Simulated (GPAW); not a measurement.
Computed results, one entry a study.

```cif
data_nb8c4s7
_symmetry_space_group_name_H-M 'P 1'
_symmetry_Int_Tables_number 1
_cell_length_a 6.5380
_cell_length_b 6.5380
_cell_length_c 8.5470
_cell_angle_alpha 90.000
_cell_angle_beta 90.000
_cell_angle_gamma 120.000
_cell_volume 316.40
loop_
_atom_site_label
_atom_site_type_symbol
_atom_site_fract_x
_atom_site_fract_y
_atom_site_fract_z
_atom_site_occupancy
Nb1 Nb 0.33333 0.16667 0.86964 1
Nb2 Nb 0.33018 0.66509 0.86058 1
Nb3 Nb 0.83491 0.16982 0.86058 1
Nb4 Nb 0.83491 0.66509 0.86058 1
Nb5 Nb 0.15712 0.34288 0.13215 1
Nb6 Nb 0.15712 0.81424 0.13215 1
Nb7 Nb 0.68576 0.34288 0.13215 1
Nb8 Nb 0.66667 0.83333 0.13572 1
S9 S 0.33173 0.66587 0.32409 1
S10 S 0.83413 0.16827 0.32409 1
S11 S 0.83413 0.66587 0.32409 1
S12 S 0.16751 0.33249 0.67592 1
S13 S 0.16751 0.83501 0.67592 1
S14 S 0.66499 0.33249 0.67592 1
S15 S 0.66667 0.83333 0.67838 1
C16 C 0.00082 0.00041 0.00183 1
C17 C 0.00000 0.50000 0.99943 1
C18 C 0.49959 0.00041 0.00183 1
C19 C 0.49959 0.49918 0.00183 1
_calc_subject 'S vacancy in Nb2CS2: the S K absorption edge'
_calc_method 'X-ray absorption from dipole matrix elements to empty bands, plane-wave PAW LDA (and 2 further levels or steps)'
_calc_program 'GPAW 26.7.0'
_calc_settings_of_one_run 'absorber element S, edge K, core hole XCH, cutoff 400 eV, 4×4×3 k-mesh, smearing width 0.1 eV, collinear spin, charge keyword -1 e, hole distance 6.538 Å, k mesh spectrum 5×5×4, empty bands 189, core width tabulated 0.59 eV, starting moments on Nb, summing to 0.9 μB'
_calc_cost '5 runs, 82 min in all on 4 MPI ranks of Arm Neoverse V2, shared host (the runs of this entry)'
_calc_notes 'The mesh is coarse (0.22 Å⁻¹ between points), so small maxima may be mesh ripples.'
_calc_absorber_and_edge 'S K, atom 10 of the ground-state input (counted from 1)'
_calc_surroundings '2 Nb at 2.46 Å and 1 Nb at 2.49 Å (distorted pyramidal)'
_calc_highest_intensity_below_16_ev '2.4 eV above the zero, height 1.66'
_calc_photon_energy_of_the_zero_spin_polarised_hole_raw '2456.1 eV (LDA puts this hole about 9 eV below PBE, itself good to a few eV)'
```

[Logs are printed without paths, hosts, clocks, repeated set-up lines and the standing remarks that a program may print on its own settings, such as how far it seeks lower states.]

[Hosts, paths, dates, database ids (printed as entryN), source tags and the programs' standing remarks are cut or masked in the printed files.]

[Lists of maxima count a maximum above −3 eV only where it reaches 4 % of the highest in the window and stands out from its surroundings by 2 % of it (1.5 % where it reaches 55 %); shoulders and weaker maxima are passed over, and of the rest the first, up to two pre-edge ones and the few strongest are named.]
